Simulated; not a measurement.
# SiO2 (P3_121): Ti_Si, q = −1, part 2 of 2

One charge state (−1) of a substitutional impurity in SiO2 (P3_121), run in a cell of 72 host atoms with 1 Si taken out and 1 Ti put in.

Plane-wave PAW DFT, PBE; relaxation and single points of a defect supercell at fixed charge in a uniform background.

So far: The structure; Relaxation, PBE.

### Step 2. Relaxation, PBE (continued)

Level of this step: plane-wave PAW DFT, PBE; relaxation of all atoms of a defect supercell at fixed charge in a uniform background; PAW set soft_1.

The steps of the relaxation:

```csv
step,energy less that of the first step (eV),largest force component (eV/Å)
1,0.0000,12.7670
2,-4.1285,4.8510
3,-6.0942,1.5340
4,-6.4375,0.1855
5,-6.4688,0.0901
6,-6.4746,0.0519
7,-6.4769,0.0521
8,-6.4790,0.0305
9,-6.4798,0.0256
10,-6.4796,0.0785
11,-6.4801,0.0059
```

Relaxation step 10 was tried and not accepted.

The atoms that moved most (Å, from the sites as typed, ahead of the random displacement, the mean shift of all atoms taken out):

```csv
atom,dx,dy,dz,length
O14,-0.247,0.336,-0.096,0.428
O9,0.415,-0.045,0.096,0.428
O16,-0.019,0.142,0.371,0.398
O4,0.133,0.055,-0.371,0.398
O34,-0.208,0.218,0.195,0.359
O40,0.293,-0.071,-0.195,0.359
Si30,-0.154,0.147,0.020,0.214
Si38,0.204,-0.060,-0.020,0.214
```

The largest force component ends at 0.0059 eV/Å, within the tolerance of 0.01 eV/Å. The energy fell by 6.48 eV, counted from the randomly displaced start.

Neighbours of Ti10 at the end:

```csv
atom,distance (Å)
O14,1.881
O9,1.881
O4,1.897
O16,1.897
Si2,3.212
Si12,3.212
Si38,3.249
Si30,3.250
```

### Step 3. Single point on the relaxed structure

This run also reports how far each state near the gap is spread, and the spin density at the nuclei.

The input, qm1_M1.point/input.yaml:

```yaml
crystal:
  checkpoint: "../qm1_M1.relax_smeared.run"
  host: checkpoint
total_charge: -1
basis:
  ecutwfc: 420
  xc_grid: 2
hamiltonian:
  xc: pbe
  pseudopotentials: { kind: paw, paw: { folder: soft_1 } }
kpoints:
  mp_grid: { grid: [1, 1, 1] }
magnetization:
  spin_polarized: true
  initial_magnetization: 1
  spin_locking: { lock_magnetization: hard }
scf:
  occupations: { method: fermi_dirac, width: 0.01 }
  max_iter: 60
output:
  forces: true
  eigenvalues: true
  charged_corrections:
    epsilon: [2.49, 2.49, 2.52]
    static_epsilon: [4.64, 4.64, 4.86]
    defect_position: [0.261765, 0.261765, 0.5]
  eigenstates: { localisation: true }
  populations: true
  efg: {}
  band_densities: [{ bands: [v1, v1] }, { bands: [c1, c1] }]
  write_density: true
  write_potential: true
  volumetric_format: npy
  elf: true
checkpoint:
  read: "../qm1_M1.relax_smeared.run"
  write: "../qm1_M1.point.run"
  compress: false
  write_wavefunctions: false
  write_every: 100000
```

On the command line:

```sh
$ dft run input.yaml --threads 4 --pin off --max-ram 7536MiB --backend cpu --events-out ev --progress --plain --runs-dir out
```

Numbers of over 12 decimals in the logs are rounded to 6 here.

The program printed:

```text
[...]
crystal.checkpoint: the structure is that of <dir>, a `relax` run, at its step 11: its result, under pbe at a charge of -1 e; 72 atoms read, 0 with a starting moment; crystal.structure_sha256 for this input is
[...]
Crystal: 72 atoms, lattice volume = 962.188 Å³
Basis set: ecut = 420 eV, 18793 PW (Γ), exchange–correlation on 144×144×150 points (8 copies of the dense FFT grid, shifted against one another)
Bands: 269, of which v1, the nominal top of the filled ones, is band 197 counted from 1 (196 counted from 0)
Symmetry: 1 space group operations
[...]
k-points: 1
[...]
Stability of the state it starts from, as read at its close in the collinear treatment: not read negative (Ritz values of 1 − χ₀K, real part plus size of imaginary part, from 1.0 to 1.2, by its mixing steps under no symmetry); [...]
Starting moments: Σ|m| = 1 μB on 72 of 72 sites; this step starts from the density that it was given
[...]
SCF iter   1: F=—  HF=-44435.254365 eV  |F-HF|=—  |Δ(HF+E_count)|=         —  Δρ=8.83e-7 (↑8.83e-7 ↓3.94e-7)  dr2=2.19e-8  dr2_m=1.00e-9  M=1.000 μB ∫|m|=1.071 μB  β_m=0.30  ethr=1.76e-11  ⟨swp⟩=4.0  Hψ=1294  notcnv=0
[...]
SCF iter   2: F=-44435.254365 eV  HF=-44435.254365 eV  |F-HF|=4.35e-9  |Δ(HF+E_count)|=   1.56e-9  Δρ=6.24e-7 (↑6.24e-7 ↓1.65e-7)  dr2=6.09e-9  dr2_m=7.06e-10  M=1.000 μB ∫|m|=1.071 μB  ethr=5.58e-12  ⟨swp⟩=8.5  Hψ=2683  notcnv=0
SCF 1 converged in 2 iterations: F = -44435.254365 eV  dr2 = 6.09e-9
[...]
SCF converged after 2 iterations
[...]
Magnetization: 1.0000 μB (197.0000 up, 196.0000 down)
Absolute magnetization: 1.0709 μB (∫|ρ↑−ρ↓|, with the PAW one-centre terms)
[...]
Per-site moments (μB) at R_I (Å): [(0.000215483, 0.671381), (0.000472504, 0.656346), (0.000467264, 0.669842), [... 69 left out ...]
Free energy (F): -44435.254365 eV
[...]
Internal energy: -44435.254364 eV  (E = F + TS)
E sigma→0 (E₀):  -44435.254364 eV
Entropy (-TS):   -0.000001 eV (-0.000 meV/atom)
Fermi energy:    7.615294 (↑ 7.620109, ↓ 5.134362) eV
[...]
--- Forces (eV/Å), atoms counted from 1 ---
  atom   1  Si     0.00034814     0.00067700     0.00007512
  atom   2  Si    -0.00433896     0.00239984     0.00219275
  [... 1 atom left out ...]
  atom   4  O      0.00140520     0.00074533    -0.00135461
  [... 4 atoms left out ...]
  atom   9  O     -0.00366017     0.00112132     0.00127278
  atom  10  Ti    -0.00016837    -0.00063101     0.00032739
  [... 1 atom left out ...]
  atom  12  Si     0.00446942    -0.00246843    -0.00221731
  [... 1 atom left out ...]
  atom  14  O      0.00296934    -0.00214009    -0.00126489
  [... 1 atom left out ...]
  atom  16  O      0.00012231     0.00189295     0.00062433
  [... 13 atoms left out ...]
  atom  30  Si     0.00337808     0.00347226    -0.00317689
  [... 7 atoms left out ...]
  atom  38  Si     0.00077683     0.00448479     0.00330926
  [... 6 atoms left out ...]
  atom  45  O      0.00022625    -0.00072159    -0.00145109
  [... 27 atoms left out ...]
  max |Σ_I F_I| component: 5.00e-6 eV/Å
--- PAW observables at the nuclei: V_zz in 10²¹ V/m², potentials from the cell's mean, atoms counted from 1 ---
  [... 2 lines on atoms farther from the defect left out ...]
  atom   2  Si V_zz =    -2.590069   η = 0.2968   by run symmetry: allowed
            electrostatic potential = -1354.732106 V   contact ρ = 12867.716768 e/Å³   contact ρ_s (e/Å³): all electrons -0.015977, valence -0.014883
  [... 2 lines on atoms farther from the defect left out ...]
  atom   4  O  V_zz =    +5.445443   η = 0.4622   by run symmetry: allowed
[...]
atom   9  O  V_zz =    +5.370274   η = 0.1777   by run symmetry: allowed
[...]
atom  10  Ti V_zz =    +4.634467   η = 0.1738   by run symmetry: allowed
[...]
atom  12  Si V_zz =    -2.590620   η = 0.2967   by run symmetry: allowed
[...]
atom  14  O  V_zz =    +5.371483   η = 0.1779   by run symmetry: allowed
[...]
atom  16  O  V_zz =    +5.444920   η = 0.4624   by run symmetry: allowed
[...]
atom  30  Si V_zz =    -2.327942   η = 0.5612   by run symmetry: allowed
[...]
atom  38  Si V_zz =    -2.327271   η = 0.5608   by run symmetry: allowed
[...]
atom  45  O  V_zz =    +9.500888   η = 0.1743   by run symmetry: allowed
[...]
F Makov-Payne    = n/a  (the rows are of the electrons' constant alone; dft place-levels tells what screens the charge)
[...]
--- Band table (eV) ---
[...]
--- Löwdin populations: 72 sites ---
  site symbol       q [e]    m [muB]
     0     Si      2.2779     0.0024
     1     Si      2.3213     0.0042
  [... 1 atom left out ...]
     3      O      6.7795     0.0067
  [... 4 atoms left out ...]
     8      O      6.7728     0.0014
     9     Ti     10.6797     0.8758
  [... 1 atom left out ...]
    11     Si      2.3213     0.0042
  [... 1 atom left out ...]
    13      O      6.7728     0.0014
  [... 1 atom left out ...]
    15      O      6.7795     0.0067
  [... 13 atoms left out ...]
    29     Si      2.3236     0.0104
  [... 7 atoms left out ...]
    37     Si      2.3236     0.0104
  [... 6 atoms left out ...]
    44      O      6.7624     0.0002
  [... 27 atoms left out ...]
  spilling = 0.013112 (of n_electrons = 393.000000)
--- Band densities, each state counted as filled ---
  window                                       electrons  max residual (eV)  cut levels
  bands: [v1, v1]                    1.000000 + 1.000000             1.1e-5           0
  bands: [c1, c1]                    1.000000 + 1.000000             1.2e-4           0
```

The job ended after 29 s (4 threads of Arm Neoverse N1, shared host; peak memory 1.6 GiB; 1.8 min of CPU time).

From eigenstates.tsv, first k-point; energies on the run's zero. The participation number counts the atoms that a state is spread over, of 72; bands count from 0.

```csv
spin,band,energy (eV),occupation,participation,largest share on,share
down,190,2.014,1.00,23.3,O9,0.08
down,191,2.111,1.00,12.4,O16,0.17
down,192,2.145,1.00,10.8,O4,0.20
down,193,2.347,1.00,9.2,O14,0.18
down,194,2.365,1.00,7.5,O14,0.24
down,195,2.529,1.00,7.2,O16,0.22
down,196,7.740,0.00,68.9,O59,0.02
down,197,8.267,0.00,1.7,Ti10,0.77
down,198,8.986,0.00,2.0,Ti10,0.71
down,199,9.173,0.00,1.8,Ti10,0.74
down,200,9.188,0.00,2.0,Ti10,0.71
up,191,2.099,1.00,15.4,O16,0.15
up,192,2.103,1.00,12.4,O4,0.17
up,193,2.340,1.00,8.1,O9,0.23
up,194,2.341,1.00,9.2,O14,0.18
up,195,2.512,1.00,7.5,O4,0.20
up,196,7.495,1.00,2.0,Ti10,0.71
up,197,7.745,0.00,22.2,Ti10,0.19
up,198,7.829,0.00,2.3,Ti10,0.65
up,199,8.667,0.00,1.9,Ti10,0.72
up,200,8.954,0.00,1.9,Ti10,0.71
up,201,8.989,0.00,2.3,Ti10,0.66
```

Under PBE at the zone centre alone, the highest filled state is spin up, spread over 2 of 72 atoms, and the lowest empty one, 0.25 eV above it, is spin down, spread over 69 of 72 atoms.

Löwdin populations of the atoms near the centre, and their excess over far atoms of the same element, which can also hold differences between inequivalent host sites (the log counts sites from 0):

```csv
atom,distance from the centre (Å),electrons,excess
Ti10,0.16,10.680,-
O16,1.82,6.779,0.019
O4,1.82,6.779,0.019
O14,1.96,6.773,0.012
O9,1.97,6.773,0.012
Si12,3.14,2.321,0.042
Si2,3.14,2.321,0.042
Si30,3.29,2.324,0.044
```

The largest moments in the atoms' spheres: Ti10 0.58, O16 0.00, O4 0.00, Si30 0.00, Si38 0.00, O15 0.00 μB.

Contact couplings A = (2/3) μ0 ge μB gN μN ρs / (2S h), for each element's most abundant magnetic isotope:

```csv
atom,isotope,distance from the centre (Å),contact spin density (e/Å³),A (MHz)
Si38,29Si,3.31,0.218,-28.7
Si30,29Si,3.29,0.218,-28.7
Ti10,47Ti,0.16,-0.336,12.6
O15,17O,3.71,0.138,-12.4
O8,17O,3.73,0.138,-12.4
Si3,29Si,4.43,0.0740,-9.7
Si11,29Si,4.42,0.0739,-9.7
O6,17O,4.12,0.0782,-7.0
O17,17O,4.12,0.0782,-7.0
O14,17O,1.96,0.0668,-6.0
```

Spin density in the ac plane at fractional y = 0.262, through the centre, with atoms of Si and O and Ti within 0.45 Å of it.

Values in e/Å³, 13 rows by 16 columns, each cell a mean:
```
0.00 0.00 0.00 0.00 0.00 0.00 0.00 0.00 0.00 0.00 0.00 0.00 0.00 0.00 0.00 0.00
0.00 0.00 0.00 0.00 0.00 0.00 0.00 0.00 0.00 0.00 0.00 0.00 0.00 0.00 0.00 0.00
0.00 0.00 0.00 0.00 0.00 0.00 0.00 0.00 0.00 0.00 0.00 0.00 0.00 0.00 0.00 0.00
0.00 0.00 0.00 0.00 0.00 0.00 0.00 0.00 0.00 0.00 0.00 0.00 0.00 0.00 0.00 0.00
0.00 0.00 0.00 0.00 0.00 0.00 0.00 0.00 0.00 0.00 0.00 0.00 0.00 0.00 0.00 0.00
0.00 0.00 0.00 0.03 0.17 0.02 0.00 0.00 0.00 0.00 0.00 0.00 0.00 0.00 0.00 0.00
0.00 0.00 0.01 0.12 0.51 0.09 0.00 0.00 0.00 0.00 0.00 0.00 0.00 0.00 0.00 0.00
0.00 0.00 0.00 0.01 0.13 0.05 0.00 0.00 0.00 0.00 0.00 0.00 0.00 0.00 0.00 0.00
0.00 0.00 0.01 0.00 0.00 0.00 0.00 0.00 0.00 0.00 0.00 0.00 0.00 0.00 0.00 0.00
0.00 0.00 0.00 0.00 0.00 0.00 0.00 0.00 0.00 0.00 0.00 0.00 0.00 0.00 0.00 0.00
0.00 0.00 0.00 0.00 0.00 0.00 0.00 0.00 0.00 0.00 0.00 0.00 0.00 0.00 0.00 0.00
0.00 0.00 0.00 0.00 0.00 0.00 0.00 0.00 0.00 0.00 0.00 0.00 0.00 0.00 0.00 0.00
0.00 0.00 0.00 0.00 0.00 0.00 0.00 0.00 0.00 0.00 0.00 0.00 0.00 0.00 0.00 0.00
```
Columns run along a (10.0 Å), rows up along c (11.0 Å). Atoms in or near the plane, at fractional coordinates: Si at (0.27, 0.00), Si at (0.01, 0.32), O at (0.14, 0.36), O at (0.46, 0.44), Ti at (0.28, 0.50), Si at (0.01, 0.83), O at (0.13, 0.90), O at (0.43, 0.93), Si at (0.76, 0.00), Si at (0.52, 0.33), O at (0.94, 0.44), Si at (0.77, 0.49), Si at (0.50, 0.83), O at (0.92, 0.94).

Valence density in the ac plane at fractional y = 0.262, through the centre, with atoms of Si and O and Ti within 0.45 Å of it. It is the smooth field of the valence electrons, not physical close to the nuclei.

Ten steps, logarithmic in the rise over the least value, from '0' (0.01 × 1e0 e/Å³) to '9' (9.30 × 1e0 e/Å³), each cell a mean:
```
2123443234676421234432357875
3245765335788632356653357886
3346775323566533467653235665
2245553111234322445431012333
2233221000012233322210000122
3321100000012344321000000123
3221000000001344310000000012
1110001221001223210000000001
0000012222100011100011110000
0000012332100000000122221000
0000026775211110001223222110
1000148997444431001222233443
3111247997468753112332246776
4223455654478863234554346887
4345775321356653346664234665
2246775310123332345653112333
2234543100012223333321000122
3332211000001244321100000123
3321000000001234321000000023
2210000000000122210000000012
1100001221000001000011110000
0000012332100000000122211000
0000122332211000001222222110
1001222223343210012222234442
```
Columns run along a (10.0 Å), rows up along c (11.0 Å). Atoms in or near the plane, at fractional coordinates: Si at (0.27, 0.00), Si at (0.01, 0.32), O at (0.14, 0.36), O at (0.46, 0.44), Ti at (0.28, 0.50), Si at (0.01, 0.83), O at (0.13, 0.90), O at (0.43, 0.93), Si at (0.76, 0.00), Si at (0.52, 0.33), O at (0.94, 0.44), Si at (0.77, 0.49), Si at (0.50, 0.83), O at (0.92, 0.94).

ELF in the ac plane at fractional y = 0.262, through the centre, with atoms of Si and O and Ti within 0.45 Å of it. It is the smooth field of the valence electrons, not physical close to the nuclei.

Values, 13 rows by 16 columns, each cell a mean:
```
0.30 0.42 0.71 0.66 0.26 0.72 0.73 0.76 0.28 0.40 0.69 0.64 0.26 0.72 0.67 0.77
0.26 0.66 0.77 0.76 0.24 0.45 0.72 0.67 0.26 0.63 0.78 0.75 0.24 0.44 0.70 0.66
0.28 0.29 0.37 0.30 0.05 0.05 0.18 0.23 0.37 0.33 0.32 0.30 0.06 0.05 0.16 0.18
0.44 0.30 0.04 0.08 0.23 0.12 0.04 0.36 0.69 0.57 0.13 0.01 0.02 0.01 0.04 0.21
0.14 0.07 0.03 0.25 0.48 0.36 0.05 0.12 0.35 0.24 0.04 0.05 0.12 0.12 0.02 0.05
0.04 0.01 0.02 0.20 0.44 0.23 0.10 0.23 0.10 0.02 0.08 0.18 0.21 0.20 0.14 0.16
0.37 0.06 0.10 0.50 0.70 0.48 0.60 0.77 0.59 0.09 0.20 0.28 0.21 0.44 0.73 0.76
0.43 0.41 0.68 0.52 0.34 0.25 0.73 0.71 0.63 0.30 0.67 0.78 0.41 0.52 0.71 0.76
0.21 0.55 0.76 0.80 0.39 0.07 0.33 0.42 0.24 0.32 0.68 0.75 0.38 0.11 0.40 0.41
0.47 0.30 0.30 0.32 0.10 0.01 0.05 0.21 0.52 0.47 0.16 0.16 0.06 0.01 0.07 0.28
0.52 0.28 0.03 0.03 0.11 0.08 0.02 0.17 0.49 0.44 0.09 0.02 0.06 0.03 0.04 0.29
0.11 0.04 0.04 0.14 0.32 0.28 0.05 0.02 0.09 0.05 0.04 0.12 0.22 0.16 0.03 0.05
0.09 0.05 0.17 0.17 0.22 0.28 0.42 0.38 0.08 0.04 0.16 0.17 0.20 0.29 0.50 0.46
```
Columns run along a (10.0 Å), rows up along c (11.0 Å). Atoms in or near the plane, at fractional coordinates: Si at (0.27, 0.00), Si at (0.01, 0.32), O at (0.14, 0.36), O at (0.46, 0.44), Ti at (0.28, 0.50), Si at (0.01, 0.83), O at (0.13, 0.90), O at (0.43, 0.93), Si at (0.76, 0.00), Si at (0.52, 0.33), O at (0.94, 0.44), Si at (0.77, 0.49), Si at (0.50, 0.83), O at (0.92, 0.94).

From the caveats of place-levels on the PBE run of this state at the zone centre alone, each cut to its opening words:

- charge −1 (1 μB): its only k-point is the zone centre, where a defect's energies can be off by tenths of an eV or more
- charge −1 (1 μB): its displacements don't fall off away from the defect: farther atoms stand 0.073 Å off the host's places
- charge −1 (1 μB): flagged: stability check not made

### Step 4. Summary of results

```yaml
charge: −1
total_moment: 1.00 μB, locked in the input
energy_gained_in_the_first_finished_relaxation_of_this_state_as_set_up: 6.48 eV, from the randomly displaced start
largest_displacement_from_the_ideal_sites: 0.43 Å
neighbours_of_ti10: O 1.88, O 1.88, O 1.90, O 1.90, Si 3.21, Si 3.21, Si 3.25, Si 3.25 Å
move_of_ti10_off_its_site: 0.16 Å
highest_filled_state_at_the_first_k_point: spin up, spread over 2 of 72 atoms
lowest_empty_state_at_the_first_k_point: 0.25 eV above it, spin down, spread over 69 of 72 atoms
largest_moment_in_an_atom_s_sphere: 0.58 μB on Ti10
```

What this shows: At charge −1 the cell relaxes by 6.48 eV from its start (a figure that depends in part on that start) in its first finished relaxation; after the last one (PBE) atoms stand up to 0.43 Å from the ideal sites; at the first k-point the highest filled state is spread over 2 of 72 atoms and the lowest empty one lies 0.25 eV above it. place-levels (PBE) holds charge −1 at 1 μB. The energy fell by 6.480 eV from the randomly displaced start; against the sites as typed, O14 ends farthest off, by 0.43 Å, once the mean shift is taken out. Against a neutral run at the same places, place-levels reads the difference in charge as narrow (1.29 Å where it is widest against the cell, wide from 1.91 Å); the carrier so read can be that of either run. Keep in mind: sampling at the zone centre alone can move energies of charged and open-shell states by tenths of an eV or more in cells of this size; PBE makes the gap too small and tends to spread out bound carriers.

[Logs are printed without paths, hosts, clocks, repeated set-up lines and the standing remarks that a program may print on its own settings, such as how far it seeks lower states.]

[Hosts, paths, dates, database ids (printed as entryN), source tags and the programs' standing remarks are cut or masked in the printed files.]

[A defect's name tells the site on which it was built; relaxed atoms can leave that site.]

[For some hosts the program warned that the k-mesh of the response run may be too coarse for force constants and the static dielectric constant; such warnings are not shown here.]
